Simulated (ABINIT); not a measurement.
## K2S (Fm-3m): G0W0 in ABINIT against the wavefunction cutoff in GW

How does the gap of K2S (Fm-3m) converge in the wavefunction cutoff in GW?

Program: ABINIT 10.8.3. Level of theory: PBE and many-body steps on it, plane waves. Results are calculated unless marked as measured.

## 1. The structure

The structure is cubic, space group Fm-3m (No. 225). Conventional cell: a = 7.391 Å, b = 7.391 Å, c = 7.391 Å, α = 90.00°, β = 90.00°, γ = 90.00°. Nearest to K lie 4 S at 3.20 Å. Nearest to S lie 8 K at 3.20 Å. Farther neighbours and most contacts between anions are not listed.

The cell and positions come from the Crystallography Open Database and are kept as given unless a step says otherwise.

## 2. Screening, 2×2×2 mesh, 53 bands, screening to 106.1 eV

This step: ABINIT 10.8.3; RPA screening on PBE, plane waves, norm-conserving pseudopotentials.

The RPA dielectric matrix is built and inverted for each q.

Input file run.abi:

```
acell 3*1.0 Angstrom
rprim 
  -0.000000000000 3.695500000000 3.695500000000
  3.695500000000 -0.000000000000 3.695500000000
  3.695500000000 3.695500000000 -0.000000000000
ntypat 2
znucl 19 16
natom 3
typat 1 1 2
xred 
  0.250000000000 0.250000000000 0.250000000000
  0.750000000000 0.750000000000 0.750000000000
  0.000000000000 0.000000000000 0.000000000000
pp_dirpath "pseudos"
pseudos "K.upf, S.upf"
ecut 33
ngkpt 2 2 2
nshiftk 1
shiftk 0 0 0
kptopt 1
chksymbreak 0
istwfk *1
occopt 1
irdwfk 1
optdriver 3
nband 53
ecuteps 3.9
inclvkb 2
awtr 1
symchi 1
ecutwfn 9.9
indata_prefix "in"
outdata_prefix "out"
tmpdata_prefix "tmp"
```

On the command line:

```bash
$ OMP_NUM_THREADS=1 mpirun -n 4 abinit run.abi > log
```

Log:

```text
.Version 10.8.3 of ABINIT. v10.8.2 released Aug 2026.

 Symmetries : space group Fm -3 m (#225); Bravais cF (face-center cubic)
[... echo of the input left out ...]
== DATASET  1 ==================================================================
-   mpi_nproc: 4, omp_nthreads: 1 (-1 if OMP is not activated)

--- !DatasetInfo
iteration_state: {dtset: 1, }
dimensions: {natom: 3, nkpt: 3, mband: 53, nsppol: 1, nspinor: 1, nspden: 1, mpw: 1008, }
cutoff_energies: {ecut:   9.9, pawecutdg:  -1.0, }
electrons: {nelect:   2.40000000E+01, charge:   0.00000000E+00, occopt:   1.00000000E+00, tsmear:   1.00000000E-02, }

 SCREENING: Calculation of the susceptibility and dielectric matrices

 Based on a program developped by R.W. Godby, V. Olevano, G. Onida, and L. Reining.
 Incorporated in ABINIT by V. Olevano, G.-M. Rignanese, and M. Torrent.
.Using double precision arithmetic ; gwpc =  8

[... cell and pseudopotentials left out ...]
--------------------------------------------------------------------------------

 ==== K-mesh for the wavefunctions ====
 Number of points in the irreducible wedge :     3
[... list of points left out ...]
 Together with 48 symmetry operations and time-reversal symmetry
 yields     8 points in the full Brillouin Zone.

 ==== Q-mesh for the screening function ====
 Number of points in the irreducible wedge :     3
[... list of points left out ...]
 Together with 48 symmetry operations and time-reversal symmetry
 yields     8 points in the full Brillouin Zone.

 setmesh: FFT mesh size selected  =    24x   24x   24
          total number of points  =        13824

 vcoul_init : cutoff-mode = AUXILIARY_FUNCTION
 q-points for optical limit:   1
     1)      0.000010    0.000020    0.000030

- screening: taking advantage of time-reversal symmetry
- Maximum band index for partially occupied states nbvw = 12
- Remaining bands to be divided among processors   nbcw = 41
- Number of bands treated by each node ~10

 Number of electrons calculated from density =   23.9601; Expected =   24.0000
 average of density, n =  0.035176
 r_s =    1.8933
 omega_plasma =   18.0916 [eV]

 calculating chi0 at frequencies [eV] :
  1    0.000000E+00    0.000000E+00
  2    0.000000E+00    1.809160E+01

--------------------------------------------------------------------------------
  q-point number  1        q = ( 0.000000, 0.000000, 0.000000) [r.l.u.]
--------------------------------------------------------------------------------
[... chi0 elements left out ...]
 For q-point:  0.000010 0.000020 0.000030
  dielectric constant =   3.5107
  dielectric constant without local fields =   4.3096

  Average fulfillment of the sum rule on Im[epsilon] for q-point    1 :     48.47  [%]
[... wings left out ...]
  q-point number  2        q = ( 0.500000, 0.000000, 0.000000) [r.l.u.]
--------------------------------------------------------------------------------
[... chi0 elements left out ...]
  Average fulfillment of the sum rule on Im[epsilon] for q-point    2 :     58.31  [%]

 [... 1 further q-points ...]
```

Elapsed: 2.5 s, on 4 MPI ranks of Arm Neoverse V2, shared host; peak memory 0.09 GiB.

This step gave:

```
ε∞ with local fields, on this mesh, along the program's q direction : 3.511
the same without local fields                                       : 4.310
plasma frequency                                                    : 18.09 eV
plane waves in the screening matrix                                 : 259
```

Local fields lower ε∞ by 19 %. On a Γ-centred mesh this coarse the value itself is usually too large, while a short band sum pulls it down.

## 3. 9.9 Ha

This step: G0W0 on PBE, plane waves, norm-conserving pseudopotentials.

Changes to run.abi since step 2:

```diff
@@ -24,8 +24,17 @@
 irdwfk 1
-optdriver 3
+optdriver 4
 nband 53
+gwcalctyp 0
+ecutsigx 9.9
+symsigma 1
+nkptgw 2
+kptgw 
+  0.5000000000 0.5000000000 0.0000000000
+  0.0000000000 0.0000000000 0.0000000000
+bdgw 
+  11 14
+  10 15
 ecuteps 3.9
-inclvkb 2
-awtr 1
-symchi 1
+irdscr 1
+ppmodel 1
 ecutwfn 9.9
```

Log:

```text
.Version 10.8.3 of ABINIT. v10.8.2 released Aug 2026.

 Symmetries : space group Fm -3 m (#225); Bravais cF (face-center cubic)
[... echo of the input left out ...]
== DATASET  1 ==================================================================
-   mpi_nproc: 4, omp_nthreads: 1 (-1 if OMP is not activated)

--- !DatasetInfo
iteration_state: {dtset: 1, }
dimensions: {natom: 3, nkpt: 3, mband: 53, nsppol: 1, nspinor: 1, nspden: 1, mpw: 1008, }
cutoff_energies: {ecut:   9.9, pawecutdg:  -1.0, }
electrons: {nelect:   2.40000000E+01, charge:   0.00000000E+00, occopt:   1.00000000E+00, tsmear:   1.00000000E-02, }

 SIGMA: Calculation of the GW corrections

 Based on a program developped by R.W. Godby, V. Olevano, G. Onida, and L. Reining.
 Incorporated in ABINIT by V. Olevano, G.-M. Rignanese, and M. Torrent.
.Using double precision arithmetic ; gwpc =  8

[... cell and pseudopotentials left out ...]
--------------------------------------------------------------------------------

 ==== K-mesh for the wavefunctions ====
 Number of points in the irreducible wedge :     3
[... list of points left out ...]
 Together with 48 symmetry operations and time-reversal symmetry
 yields     8 points in the full Brillouin Zone.

 ==== Q-mesh for screening function ====
 Number of points in the irreducible wedge :     3
[... list of points left out ...]
 Together with 48 symmetry operations and time-reversal symmetry
 yields     8 points in the full Brillouin Zone.

 vcoul_init : cutoff-mode = AUXILIARY_FUNCTION
 q-points for optical limit:   1
     1)      0.000010    0.000020    0.000030
 setmesh: FFT mesh size selected  =    27x   27x   27
          total number of points  =        19683

 Number of electrons calculated from density =   23.9601; Expected =   24.0000
 average of density, n =  0.035176
 r_s =    1.8933
 omega_plasma =   18.0916 [eV]

 === KS Band Gaps ===
  >>>> For spin  1
   Minimum direct gap =   2.5968 [eV], located at k-point      :   0.0000  0.0000  0.0000
   Fundamental gap    =   2.3953 [eV], Top of valence bands at :   0.5000  0.5000  0.0000
                                       Bottom of conduction at :   0.0000  0.0000  0.0000
 SIGMA fundamental parameters:
 PLASMON POLE MODEL  1
 number of plane-waves for SigmaX                  965
 number of plane-waves for SigmaC and W            259
 number of plane-waves for wavefunctions           965
 number of bands                                    53
 number of independent spin polarizations            1
 number of spinorial components                      1
 number of k-points in IBZ                           3
 number of q-points in IBZ                           3
 number of symmetry operations                      48
 number of k-points in BZ                            8
 number of q-points in BZ                            8
 number of frequencies for dSigma/dE                 9
 frequency step for dSigma/dE [eV]                0.25
 number of omega for Sigma on real axis              0
 max omega for Sigma on real axis  [eV]           0.00
 zcut for avoiding poles [eV]                     0.10

 EPSILON^-1 parameters (SCR file):
 dimension of the eps^-1 matrix on file            259
 dimension of the eps^-1 matrix used               259
 number of plane-waves for wavefunctions           965
 number of bands                                    53
 number of q-points in IBZ                           3
 number of frequencies                               2
 number of real frequencies                          1
 number of imag frequencies                          1

 matrix elements of self-energy operator (all in [eV])

 Perturbative Calculation

--- !SelfEnergy_ee
iteration_state: {dtset: 1, }
kpoint     : [   0.500,    0.500,    0.000, ]
spin       : 1
KS_gap     :    3.516
QP_gap     :    4.777
Delta_QP_KS:    1.261
data: !SigmaeeData |
     Band     E0 <VxcDFT>   SigX SigC(E0)      Z dSigC/dE  Sig(E)    E-E0       E
       11   1.680 -12.026 -15.013   2.266   0.789  -0.267 -12.595  -0.569   1.111
       12   1.680 -12.026 -15.013   2.266   0.789  -0.267 -12.595  -0.569   1.111
       13   5.196  -5.879  -2.473  -2.591   0.848  -0.179  -5.188   0.692   5.888
       14   6.983  -8.328  -3.730  -2.703   0.841  -0.189  -6.735   1.594   8.576

--- !SelfEnergy_ee
iteration_state: {dtset: 1, }
kpoint     : [   0.000,    0.000,    0.000, ]
spin       : 1
KS_gap     :    2.597
QP_gap     :    3.828
Delta_QP_KS:    1.232
data: !SigmaeeData |
     Band     E0 <VxcDFT>   SigX SigC(E0)      Z dSigC/dE  Sig(E)    E-E0       E
       10   1.479 -11.620 -14.578   2.238   0.790  -0.266 -12.188  -0.569   0.910
       11   1.479 -11.620 -14.578   2.238   0.790  -0.266 -12.188  -0.569   0.910
       12   1.479 -11.620 -14.578   2.238   0.790  -0.266 -12.188  -0.569   0.910
       13   4.075  -6.185  -2.726  -2.674   0.845  -0.184  -5.522   0.663   4.738
       14   7.147  -8.856  -3.980  -2.628   0.840  -0.190  -6.967   1.890   9.037
       15   7.147  -8.856  -3.980  -2.628   0.840  -0.190  -6.967   1.890   9.037

== END DATASET(S) ==============================================================
================================================================================

 -outvars: echo values of variables after computation  --------
           etotal      0.0000000000E+00
            nband          53
             nkpt           3
          spgroup         225
 [... the other variables as echoed above ...]

 Calculation completed.
```

The job ended after 3.3 s (4 MPI ranks; peak memory 0.36 GiB; 13 s of CPU time).

Numbers from this step:

| Quantity | Value |
| --- | --- |
| G0W0 gap on the points computed | 3.627 eV |
| starting gap on the mesh | 2.395 eV |
| k of the valence top | 0.5, 0.5, 0 |
| k of the conduction bottom | 0, 0, 0 |
| Z at the valence top | 0.789 |
| Z at the conduction bottom | 0.845 |
| least direct G0W0 gap on the computed points | 3.828 eV |

## 4. Screening, 2×2×2 mesh, 53 bands, screening to 106.1 eV

This step: RPA screening on PBE, plane waves, norm-conserving pseudopotentials.

Changes to run.abi since step 3:

```diff
@@ -24,18 +24,9 @@
 irdwfk 1
-optdriver 4
+optdriver 3
 nband 53
-gwcalctyp 0
-ecutsigx 9.9
-symsigma 1
-nkptgw 2
-kptgw 
-  0.5000000000 0.5000000000 0.0000000000
-  0.0000000000 0.0000000000 0.0000000000
-bdgw 
-  11 14
-  10 15
 ecuteps 3.9
-irdscr 1
-ppmodel 1
-ecutwfn 9.9
+inclvkb 2
+awtr 1
+symchi 1
+ecutwfn 16.5
 indata_prefix "in"
```

Log:

```text
.Version 10.8.3 of ABINIT. v10.8.2 released Aug 2026.

 Symmetries : space group Fm -3 m (#225); Bravais cF (face-center cubic)
[... echo of the input left out ...]
== DATASET  1 ==================================================================
-   mpi_nproc: 4, omp_nthreads: 1 (-1 if OMP is not activated)

--- !DatasetInfo
iteration_state: {dtset: 1, }
dimensions: {natom: 3, nkpt: 3, mband: 53, nsppol: 1, nspinor: 1, nspden: 1, mpw: 2200, }
cutoff_energies: {ecut:  16.5, pawecutdg:  -1.0, }
electrons: {nelect:   2.40000000E+01, charge:   0.00000000E+00, occopt:   1.00000000E+00, tsmear:   1.00000000E-02, }

 SCREENING: Calculation of the susceptibility and dielectric matrices

 Based on a program developped by R.W. Godby, V. Olevano, G. Onida, and L. Reining.
 Incorporated in ABINIT by V. Olevano, G.-M. Rignanese, and M. Torrent.
.Using double precision arithmetic ; gwpc =  8

[... cell and pseudopotentials left out ...]
--------------------------------------------------------------------------------

 ==== K-mesh for the wavefunctions ====
 Number of points in the irreducible wedge :     3
[... list of points left out ...]
 Together with 48 symmetry operations and time-reversal symmetry
 yields     8 points in the full Brillouin Zone.

 ==== Q-mesh for the screening function ====
 Number of points in the irreducible wedge :     3
[... list of points left out ...]
 Together with 48 symmetry operations and time-reversal symmetry
 yields     8 points in the full Brillouin Zone.

 setmesh: FFT mesh size selected  =    27x   27x   27
          total number of points  =        19683

 vcoul_init : cutoff-mode = AUXILIARY_FUNCTION
 q-points for optical limit:   1
     1)      0.000010    0.000020    0.000030

- screening: taking advantage of time-reversal symmetry
- Maximum band index for partially occupied states nbvw = 12
- Remaining bands to be divided among processors   nbcw = 41
- Number of bands treated by each node ~10

 Number of electrons calculated from density =   23.9958; Expected =   24.0000
 average of density, n =  0.035228
 r_s =    1.8924
 omega_plasma =   18.1051 [eV]

 calculating chi0 at frequencies [eV] :
  1    0.000000E+00    0.000000E+00
  2    0.000000E+00    1.810507E+01

--------------------------------------------------------------------------------
  q-point number  1        q = ( 0.000000, 0.000000, 0.000000) [r.l.u.]
--------------------------------------------------------------------------------
[... chi0 elements left out ...]
 For q-point:  0.000010 0.000020 0.000030
  dielectric constant =   3.5010
  dielectric constant without local fields =   4.2855

  Average fulfillment of the sum rule on Im[epsilon] for q-point    1 :     48.64  [%]
[... wings left out ...]
  q-point number  2        q = ( 0.500000, 0.000000, 0.000000) [r.l.u.]
--------------------------------------------------------------------------------
[... chi0 elements left out ...]
  Average fulfillment of the sum rule on Im[epsilon] for q-point    2 :     58.46  [%]

 [... 1 further q-points ...]
```

Wall time 2.9 s (4 MPI ranks); peak memory 0.1 GiB; 11 s of CPU time.

This step gave:

* ε∞ with local fields, on this mesh, along the program's q direction: 3.501
* the same without local fields: 4.285
* plasma frequency: 18.11 eV
* plane waves in the screening matrix: 259

## 5. 16.5 Ha

The self-energy is evaluated for the states that the input lists, and the levels follow from it, in one-shot runs by the linearised quasiparticle equation.

This step: G0W0 on PBE, plane waves, norm-conserving pseudopotentials.

Changes to run.abi since step 4:

```diff
@@ -24,8 +24,17 @@
 irdwfk 1
-optdriver 3
+optdriver 4
 nband 53
+gwcalctyp 0
+ecutsigx 16.5
+symsigma 1
+nkptgw 2
+kptgw 
+  0.5000000000 0.5000000000 0.0000000000
+  0.0000000000 0.0000000000 0.0000000000
+bdgw 
+  11 14
+  10 15
 ecuteps 3.9
-inclvkb 2
-awtr 1
-symchi 1
+irdscr 1
+ppmodel 1
 ecutwfn 16.5
```

Log:

```text
.Version 10.8.3 of ABINIT. v10.8.2 released Aug 2026.

 Symmetries : space group Fm -3 m (#225); Bravais cF (face-center cubic)
[... echo of the input left out ...]
== DATASET  1 ==================================================================
-   mpi_nproc: 4, omp_nthreads: 1 (-1 if OMP is not activated)

--- !DatasetInfo
iteration_state: {dtset: 1, }
dimensions: {natom: 3, nkpt: 3, mband: 53, nsppol: 1, nspinor: 1, nspden: 1, mpw: 2200, }
cutoff_energies: {ecut:  16.5, pawecutdg:  -1.0, }
electrons: {nelect:   2.40000000E+01, charge:   0.00000000E+00, occopt:   1.00000000E+00, tsmear:   1.00000000E-02, }

 SIGMA: Calculation of the GW corrections

 Based on a program developped by R.W. Godby, V. Olevano, G. Onida, and L. Reining.
 Incorporated in ABINIT by V. Olevano, G.-M. Rignanese, and M. Torrent.
.Using double precision arithmetic ; gwpc =  8

[... cell and pseudopotentials left out ...]
--------------------------------------------------------------------------------

 ==== K-mesh for the wavefunctions ====
 Number of points in the irreducible wedge :     3
[... list of points left out ...]
 Together with 48 symmetry operations and time-reversal symmetry
 yields     8 points in the full Brillouin Zone.

 ==== Q-mesh for screening function ====
 Number of points in the irreducible wedge :     3
[... list of points left out ...]
 Together with 48 symmetry operations and time-reversal symmetry
 yields     8 points in the full Brillouin Zone.

 vcoul_init : cutoff-mode = AUXILIARY_FUNCTION
 q-points for optical limit:   1
     1)      0.000010    0.000020    0.000030
 setmesh: FFT mesh size selected  =    40x   40x   40
          total number of points  =        64000

 Number of electrons calculated from density =   23.9958; Expected =   24.0000
[...]
number of omega for Sigma on real axis              0
 max omega for Sigma on real axis  [eV]           0.00
 zcut for avoiding poles [eV]                     0.10

 EPSILON^-1 parameters (SCR file):
 dimension of the eps^-1 matrix on file            259
 dimension of the eps^-1 matrix used               259
 number of plane-waves for wavefunctions          2133
 number of bands                                    53
 number of q-points in IBZ                           3
 number of frequencies                               2
 number of real frequencies                          1
 number of imag frequencies                          1

 matrix elements of self-energy operator (all in [eV])

 Perturbative Calculation

--- !SelfEnergy_ee
iteration_state: {dtset: 1, }
kpoint     : [   0.500,    0.500,    0.000, ]
spin       : 1
KS_gap     :    3.516
QP_gap     :    4.764
Delta_QP_KS:    1.248
data: !SigmaeeData |
     Band     E0 <VxcDFT>   SigX SigC(E0)      Z dSigC/dE  Sig(E)    E-E0       E
       11   1.680 -12.040 -15.036   2.263   0.788  -0.269 -12.618  -0.578   1.103
       12   1.680 -12.040 -15.036   2.263   0.788  -0.269 -12.618  -0.578   1.103
       13   5.196  -5.893  -2.504  -2.597   0.846  -0.181  -5.223   0.670   5.866
[...]
--- !SelfEnergy_ee
iteration_state: {dtset: 1, }
kpoint     : [   0.000,    0.000,    0.000, ]
spin       : 1
KS_gap     :    2.597
QP_gap     :    3.834
Delta_QP_KS:    1.237
data: !SigmaeeData |
     Band     E0 <VxcDFT>   SigX SigC(E0)      Z dSigC/dE  Sig(E)    E-E0       E
[...]
14   7.147  -8.984  -4.063  -2.656   0.838  -0.193  -7.086   1.898   9.045
       15   7.147  -8.984  -4.063  -2.656   0.838  -0.193  -7.086   1.898   9.045

== END DATASET(S) ==============================================================
================================================================================

 -outvars: echo values of variables after computation  --------
           etotal      0.0000000000E+00
            nband          53
             nkpt           3
          spgroup         225
 [... the other variables as echoed above ...]

 Calculation completed.
```

Wall time 3.5 s (4 MPI ranks); peak memory 0.45 GiB; 14 s of CPU time.

This step gave:

```yaml
g0w0_gap_on_the_points_computed: 3.639 eV
starting_gap_on_the_mesh: 2.395 eV
k_of_the_valence_top: 0.5, 0.5, 0
k_of_the_conduction_bottom: 0, 0, 0
z_at_the_valence_top: 0.788
z_at_the_conduction_bottom: 0.843
least_direct_g0w0_gap_on_the_computed_points: 3.835 eV
```

The gap on the mesh goes from 2.40 eV to 3.64 eV, a correction of +1.24 eV.

[end of part 1 of 2]

[Paths, hosts, dates, memory and timing lines, banners, echoed tables and standing remarks are left out of the program output.]

[Logs are printed without paths, hosts, clocks, repeated set-up lines and the standing remarks that a program may print on its own settings, such as how far it seeks lower states.]

[Runs of the session that timed out or met a known fault of the program may be left out.]

[Hosts, paths, dates, database ids (printed as entryN), source tags and the programs' standing remarks are cut or masked in the printed files.]

[G0W0 gaps are taken among the corrected bands and points alone; a level outside them can change the order at an edge.]

[Where the unnamed code stands beside ABINIT at settings called matched, ABINIT's density can come from a denser mesh and the files from another edition; pairs whose starting gaps differed by over 0.03 eV were left out, so agreement reads better than it is.]
